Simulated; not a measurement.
# Screening in Ta2O5 (Pmmm)

Wanted: ε∞ of Ta2O5 (Pmmm) from perturbation theory, a sum over states and the RPA step of G0W0, with cost.

Calculated with an electronic-structure code; linear response on LDA, plane waves, PAW.

This is a report of a sequence of runs, with most program output left out.

### 1. The starting structure

It takes space group Pmmm (No. 47, orthorhombic). Conventional cell: a = 3.677 Å, b = 3.897 Å, c = 6.217 Å, α = 90.00°, β = 90.00°, γ = 90.00°. Nearest to Ta lie 6 O at 1.95 to 2.15 Å. Ta has 6 O at 1.84 to 2.00 Å nearest. Nearest to O lie 3 Ta at 2.00 to 2.15 Å. Nearest to O lie 2 Ta at 1.95 Å. Nearest to O lie 2 Ta at 1.84 Å. Nearest to O lie 2 Ta at 1.95 Å. Farther neighbours and most contacts between anions are not listed.

Geometry: measured cell, ions relaxed with LDA. The runs that relaxed it are not among those shown. Spin-orbit coupling is left out unless a step names it. The default PAW set here is soft_2. Its files were made with PBE.

### 2. Response to a homogeneous field

ε∞ sets how strongly the crystal screens. Perturbation theory gives it with local fields and without a sum over empty bands.

This step: dielectric response by perturbation theory, LDA, plane waves, PAW.

Input file input.yaml:

```yaml
crystal:
  lattice:
    - [3.677, 0.0, 0.0]
    - [0.0, 3.897, 0.0]
    - [0.0, 0.0, 6.217]
  atoms:
    - { symbol: Ta, position: [0.5, 0.0, 0.5] }
    - { symbol: Ta, position: [0.0, 0.0, 0.0] }
    - { symbol: O, position: [0.0, 0.0, 0.3219194705] }
    - { symbol: O, position: [0.0, 0.0, 0.6780805295] }
    - { symbol: O, position: [0.5, 0.5, 0.5] }
    - { symbol: O, position: [0.5, 0.0, 0.0] }
    - { symbol: O, position: [0.0, 0.5, 0.0] }
kpoints:
  mp_grid: { grid: [6, 6, 4] }
hamiltonian:
  xc: lda
scf:
  occupations: { method: fixed }
dielectric: {}
```

On the command line:

```
> dft run input.yaml --threads 3 --pin off --max-ram 92160MiB --backend cuda --events-out ev --progress --plain --runs-dir out --devices 1 --max-vram 13GiB  # rebuilt from the run's record
```

Run time: 74 s. Hardware: 1 × NVIDIA H100 80GB HBM3 (shared by 6 runs) with 3 threads of AMD EPYC 7R13 (Zen 3), shared host; peak memory 2.1 GiB.

This step gave:

- stated error of ε∞: 0.031

One over ε∞ averages 0.14, under the quarter of exact exchange in PBE0, which by this rule of thumb may open the gap too far.

High-frequency dielectric tensor:

```
7.09 0.00 0.00
0.00 8.41 0.00
0.00 0.00 5.82
```

Born effective charge (e), principal values of the symmetric part by kind of site:

| atom | atoms with these values | low | middle | high | mean |
| --- | --- | --- | --- | --- | --- |
| Ta1 | 1 | 6.33 | 9.39 | 10.77 | 8.83 |
| Ta2 | 1 | 6.80 | 9.07 | 9.84 | 8.57 |
| O3 | 2 | -4.35 | -4.27 | -1.45 | -3.36 |
| O5 | 1 | -8.75 | -1.36 | -1.07 | -3.73 |
| O6 | 1 | -7.13 | -1.92 | -1.44 | -3.50 |
| O7 | 1 | -7.52 | -1.43 | -1.43 | -3.46 |

In full for O6:

```
-7.13  0.00  0.00
 0.00 -1.44  0.00
 0.00  0.00 -1.92
```

### 3. Independent-particle spectrum

The independent-particle spectrum shows where the oscillator strength lies, before excitons and local fields.

This step: independent-particle optics on LDA, plane waves, PAW.

Changes to input.yaml since step 2:

```diff
@@ -19,2 +19,4 @@
   occupations: { method: fixed }
-dielectric: {}
+  n_extra_bands: 61
+output:
+  optics: { e_range: [0, 25], de: 0.1, sigma: 0.2 }
```

It took 86 s on 1 × NVIDIA H100 80GB HBM3 (shared by 6 runs) with 3 threads; peak memory 2 GiB; 3.1 min of CPU time.

Numbers from this step:

| Item | Value |
| --- | --- |
| ε∞ without local fields (xx, yy, zz) | 7.305, 8.731, 6.027 |
| electrons in the f-sum (xx, yy, zz) | 43.08, 43.42, 43.03 |
| bands in the explicit sum (the static value is completed to all bands) | 89 |

The sum gives ε∞ = 7.31, 8.73 and 6.03 without local fields.

The ε₂ has structure finer than the step of the table below, so its rows give means over 1 eV, whole bins alone (the curve runs from 0 to 25 eV). Peaks (eV: height): xx 5.9: 13.2, 11.2: 4.24; yy 4.6: 11.4, 9.3: 7.18; zz 2.5: 3.70, 4.1: 7.48, 6.9: 5.40, 11.3: 4.19.

Independent particles, no local fields, Gaussian width 0.2 eV. Table of ε₂ by photon energy; means over each step:

| photon energy (eV) | xx | yy | zz |
| --- | --- | --- | --- |
| 1 | 0.272 | 0.281 | 0.329 |
| 2 | 0.864 | 1.97 | 1.63 |
| 3 | 3.24 | 7.48 | 2.75 |
| 4 | 5.52 | 9.81 | 5.22 |
| 5 | 5.74 | 9.17 | 2.31 |
| 6 | 11.4 | 3.64 | 3.45 |
| 7 | 5.96 | 1.80 | 4.75 |
| 8 | 3.24 | 1.18 | 3.44 |
| 9 | 2.35 | 5.31 | 2.42 |
| 10 | 2.78 | 4.63 | 1.85 |
| 11 | 3.42 | 2.27 | 3.25 |
| 12 | 2.80 | 1.91 | 3.34 |
| 13 | 1.87 | 1.66 | 1.75 |
| 14 | 1.79 | 1.37 | 1.37 |
| 15 | 1.63 | 2.05 | 1.72 |
| 16 | 1.69 | 1.84 | 1.66 |
| 17 | 1.58 | 1.33 | 1.17 |
| 18 | 1.35 | 1.27 | 1.10 |
| 19 | 1.09 | 1.15 | 0.985 |
| 20 | 1.01 | 1.06 | 1.20 |
| 21 | 1.03 | 1.13 | 1.19 |
| 22 | 0.880 | 1.08 | 1.17 |
| 23 | 0.970 | 1.03 | 0.879 |
| 24 | 0.816 | 0.784 | 0.762 |

The loss function has structure finer than the step of the table below, so its rows give means over 0.5 eV, whole bins alone (the curve runs from 0 to 25 eV). Peaks (eV: height): xx 9.20: 0.450, 19.70: 0.917, 21.40: 0.990, 24.80: 1.15; yy 7.40: 0.583, 13.50: 0.687, 19.90: 0.822, 23.80: 1.11; zz 4.50: 0.236, 9.40: 0.401, 13.10: 0.631, 16.90: 0.749, 18.20: 0.792, 22.80: 0.866.

Independent particles, no local fields, Gaussian width 0.2 eV. Loss function against photon energy; means over each step:

| photon energy (eV) | xx | yy | zz |
| --- | --- | --- | --- |
| 0.5 | 0.00139 | 0.00411 | 0.00212 |
| 1.0 | 0.00387 | 0.00204 | 0.00562 |
| 1.5 | 0.0104 | 0.00785 | 0.0205 |
| 2.0 | 0.0119 | 0.0175 | 0.0218 |
| 2.5 | 0.0153 | 0.0221 | 0.0623 |
| 3.0 | 0.0295 | 0.0382 | 0.0590 |
| 3.5 | 0.0515 | 0.0626 | 0.0617 |
| 4.0 | 0.0652 | 0.0796 | 0.0917 |
| 4.5 | 0.0731 | 0.0833 | 0.212 |
| 5.0 | 0.0737 | 0.105 | 0.173 |
| 5.5 | 0.0554 | 0.156 | 0.0963 |
| 6.0 | 0.0727 | 0.259 | 0.100 |
| 6.5 | 0.0976 | 0.418 | 0.127 |
| 7.0 | 0.148 | 0.492 | 0.170 |
| 7.5 | 0.265 | 0.405 | 0.216 |
| 8.0 | 0.298 | 0.0910 | 0.275 |
| 8.5 | 0.358 | 0.0928 | 0.313 |
| 9.0 | 0.413 | 0.112 | 0.353 |
| 9.5 | 0.368 | 0.146 | 0.378 |
| 10.0 | 0.272 | 0.211 | 0.243 |
| 10.5 | 0.317 | 0.315 | 0.210 |
| 11.0 | 0.240 | 0.433 | 0.196 |
| 11.5 | 0.262 | 0.527 | 0.244 |
| 12.0 | 0.366 | 0.509 | 0.286 |
| 12.5 | 0.457 | 0.516 | 0.391 |
| 13.0 | 0.549 | 0.581 | 0.604 |
| 13.5 | 0.530 | 0.661 | 0.618 |
| 14.0 | 0.537 | 0.531 | 0.609 |
| 14.5 | 0.602 | 0.392 | 0.488 |
| 15.0 | 0.578 | 0.419 | 0.421 |
| 15.5 | 0.535 | 0.422 | 0.457 |
| 16.0 | 0.562 | 0.547 | 0.580 |
| 16.5 | 0.602 | 0.711 | 0.718 |
| 17.0 | 0.622 | 0.691 | 0.713 |
| 17.5 | 0.604 | 0.645 | 0.617 |
| 18.0 | 0.762 | 0.763 | 0.751 |
| 18.5 | 0.855 | 0.757 | 0.683 |
| 19.0 | 0.864 | 0.741 | 0.554 |
| 19.5 | 0.881 | 0.735 | 0.521 |
| 20.0 | 0.869 | 0.797 | 0.543 |
| 20.5 | 0.776 | 0.694 | 0.574 |
| 21.0 | 0.900 | 0.715 | 0.616 |
| 21.5 | 0.974 | 0.786 | 0.626 |
| 22.0 | 0.897 | 0.731 | 0.668 |
| 22.5 | 0.837 | 0.756 | 0.800 |
| 23.0 | 0.860 | 0.893 | 0.842 |
| 23.5 | 0.957 | 1.01 | 0.784 |
| 24.0 | 1.09 | 1.05 | 0.724 |
| 24.5 | 1.11 | 0.946 | 0.612 |

Independent particles, no local fields, Gaussian width 0.2 eV. The ε₁ by photon energy:

| photon energy (eV) | xx | yy | zz |
| --- | --- | --- | --- |
| 0.0 | 7.26 | 8.69 | 5.99 |
| 0.5 | 7.39 | 8.59 | 6.11 |
| 1.0 | 7.61 | 8.92 | 6.36 |
| 1.5 | 7.95 | 10.1 | 6.77 |
| 2.0 | 8.11 | 10.6 | 7.04 |
| 2.5 | 9.05 | 12.0 | 6.36 |
| 3.0 | 10.1 | 12.1 | 5.88 |
| 3.5 | 8.65 | 7.50 | 6.49 |
| 4.0 | 7.39 | 5.10 | 5.99 |
| 4.5 | 6.76 | 4.09 | 1.59 |
| 5.0 | 6.49 | -0.814 | 2.76 |
| 5.5 | 9.45 | -2.19 | 4.28 |
| 6.0 | 3.14 | -1.28 | 4.79 |
| 6.5 | -1.53 | -0.323 | 3.83 |
| 7.0 | -2.84 | 0.614 | 1.96 |
| 7.5 | -0.916 | 1.05 | 1.51 |
| 8.0 | -0.253 | 3.19 | 0.803 |
| 8.5 | -0.115 | 4.64 | 1.11 |
| 9.0 | 0.221 | 4.35 | 0.875 |
| 9.5 | 1.17 | 0.534 | 1.17 |
| 10.0 | 1.45 | -1.18 | 2.07 |
| 10.5 | 0.894 | -0.913 | 2.36 |
| 11.0 | 1.79 | -0.446 | 2.68 |
| 11.5 | -0.127 | 0.0238 | 0.938 |
| 12.0 | -0.481 | 0.351 | 0.441 |
| 12.5 | -0.264 | 0.24 | -0.460 |
| 13.0 | 0.0545 | 0.297 | 0.0729 |
| 13.5 | 0.314 | 0.412 | 0.413 |
| 14.0 | 0.176 | 0.875 | 0.607 |
| 14.5 | 0.308 | 1.23 | 0.978 |
| 15.0 | 0.481 | 0.873 | 1.02 |
| 15.5 | 0.443 | 0.491 | 0.720 |
| 16.0 | 0.396 | 0.0611 | 0.275 |
| 16.5 | 0.324 | 0.140 | 0.382 |
| 17.0 | 0.380 | 0.444 | 0.552 |
| 17.5 | 0.169 | 0.468 | 0.723 |
| 18.0 | 0.0358 | 0.245 | 0.475 |
| 18.5 | 0.179 | 0.479 | 0.723 |
| 19.0 | 0.305 | 0.497 | 0.906 |
| 19.5 | 0.283 | 0.481 | 0.955 |
| 20.0 | 0.411 | 0.468 | 0.854 |
| 20.5 | 0.483 | 0.640 | 0.777 |
| 21.0 | 0.275 | 0.514 | 0.703 |
| 21.5 | 0.351 | 0.468 | 0.729 |
| 22.0 | 0.458 | 0.574 | 0.606 |
| 22.5 | 0.519 | 0.440 | 0.433 |
| 23.0 | 0.396 | 0.293 | 0.529 |
| 23.5 | 0.341 | 0.295 | 0.610 |
| 24.0 | 0.306 | 0.397 | 0.680 |
| 24.5 | 0.345 | 0.47 | 0.817 |
| 25.0 | 0.397 | 0.435 | 0.901 |

### 4. RPA screening from the G0W0 run

G0W0 replaces the xc potential by the self-energy, built once from these orbitals. Only a window of levels is corrected, while the sums run over the empty bands that the input names.

This step: G0W0 on LDA, plane waves, PAW.

input.yaml, the sections that differ from step 3:

```yaml
kpoints:
  mp_grid: { grid: [4, 4, 4] }
scf:
  occupations: { method: fixed }
gw:
  n_empty_bands: 705
  ecut_chi: 230.0
  qp_bands: [v2, c2]
  qp_kpoints: band_edges
  screening: { model: contour_deformation }
# crystal, hamiltonian: as in step 3
# output: removed
```

The job ended after 1.8 min (1 × NVIDIA H100 80GB HBM3 (shared by 6 runs) with 3 threads; peak memory 4 GiB).

This step gave:

```yaml
bands_summed: 733
rpa_eps_infinity_on_this_mesh_eigenvalues: 5.846, 7.151, 10.96
plane_waves_in_the_screening_matrix: 699
g0w0_gap_on_the_mesh: 1.416 eV
k_of_the_valence_top: -0.5, -0.5, -0.5
k_of_the_conduction_bottom: -0.5, 0, 0
starting_gap_on_the_mesh: 0.2004 eV
least_direct_g0w0_gap_on_the_computed_points: 1.571 eV
```

The gap on the mesh goes from 0.20 eV to 1.42 eV, a correction of +1.22 eV. Between the two edge states, bare exchange in place of the xc potential would open the gap by 10.73 eV, and correlation takes back 9.51 eV.

Mean over the mesh in bins of 0.25 1/Å. Static inverse dielectric function, diagonal against length of q+G:

| length of q+G (Å⁻¹) | static inverse dielectric function, diagonal |
| --- | --- |
| 0.25 | 0.201 |
| 0.49 | 0.214 |
| 0.75 | 0.287 |
| 1.00 | 0.352 |
| 1.27 | 0.431 |
| 1.50 | 0.496 |
| 1.76 | 0.565 |
| 2.02 | 0.624 |
| 2.25 | 0.673 |
| 2.51 | 0.719 |
| 2.75 | 0.757 |
| 3.01 | 0.790 |
| 3.26 | 0.817 |
| 3.50 | 0.838 |
| 3.75 | 0.858 |
| 4.00 | 0.874 |
| 4.25 | 0.889 |
| 4.50 | 0.902 |
| 4.75 | 0.914 |
| 5.00 | 0.924 |
| 5.25 | 0.933 |
| 5.50 | 0.942 |
| 5.75 | 0.949 |
| 6.00 | 0.956 |
| 6.25 | 0.962 |
| 6.50 | 0.967 |
| 6.75 | 0.972 |
| 7.00 | 0.976 |
| 7.25 | 0.980 |
| 7.50 | 0.983 |
| 7.70 | 0.986 |

### 5. The values together

Times are wall times on 1 × NVIDIA H100 80GB HBM3 (shared by 6 runs) with 3 threads of AMD EPYC 7R13 (Zen 3), shared host, good to a factor of about two.

| method | mesh | ε∞, low | middle | high | mean | time |
| --- | --- | --- | --- | --- | --- | --- |
| perturbation theory (local fields and xc kernel) | 6×6×4 (response on 600 points) | 5.82 | 7.09 | 8.41 | 7.11 | 74 s |
| sum over states (no local fields) | 6×6×4 | 6.03 | 7.31 | 8.73 | 7.35 | 86 s |
| RPA with local fields, on the GW mesh | 4×4×4 | 5.85 | 7.15 | 10.96 | 7.98 | 1.8 min |

### 6. What came out

```yaml
perturbation_theory_local_fields_and_xc_kernel: 5.82, 7.09, 8.41
sum_over_states_no_local_fields: 6.03, 7.31, 8.73
rpa_with_local_fields_on_the_gw_mesh: 5.85, 7.15, 10.96
```

Mean Born effective charge: Ta1 8.83, Ta2 8.57, O3 -3.36, O5 -3.73, O6 -3.50, O7 -3.46 e. Distinct peaks of the ε₂ (xx) stand at 5.9 and 11.2 eV; the one at 5.9 eV is strongest. The most distinct maxima of the loss function (xx) lie at 9.2, 19.7, 21.4 and 24.8 eV, the highest at 24.8 eV. The sum without local fields gives 7.35 in the mean against 7.11 by perturbation theory; local fields lower ε∞ and the xc kernel gives part of it back, though the sum also carries the error of its own mesh. The RPA values on the 4×4×4 mesh average 1.12 times those of perturbation theory (means 7.98 and 7.11, which can hide unlike anisotropies). Without the xc kernel RPA should lie a little lower; it lies higher here. Perturbation theory sums its response on a denser mesh of its own, so the coarser sum of the GW run is the likely cause. LDA usually puts the gap too low, which tends to raise ε∞. Ions are clamped, so the lattice part of the static constant is not in these numbers.

[Paths, hosts, dates, memory and timing lines, banners, echoed tables and standing remarks are left out of the program output.]

[Logs are printed without paths, hosts, clocks, repeated set-up lines and the standing remarks that a program may print on its own settings, such as how far it seeks lower states.]

[Runs of the session that timed out or met a known fault of the program may be left out.]

[Cells called generated may have been cut or substituted from an entry of the Crystallography Open Database or the Materials Project.]

[Hosts, paths, dates, database ids (printed as entryN), source tags and the programs' standing remarks are cut or masked in the printed files.]
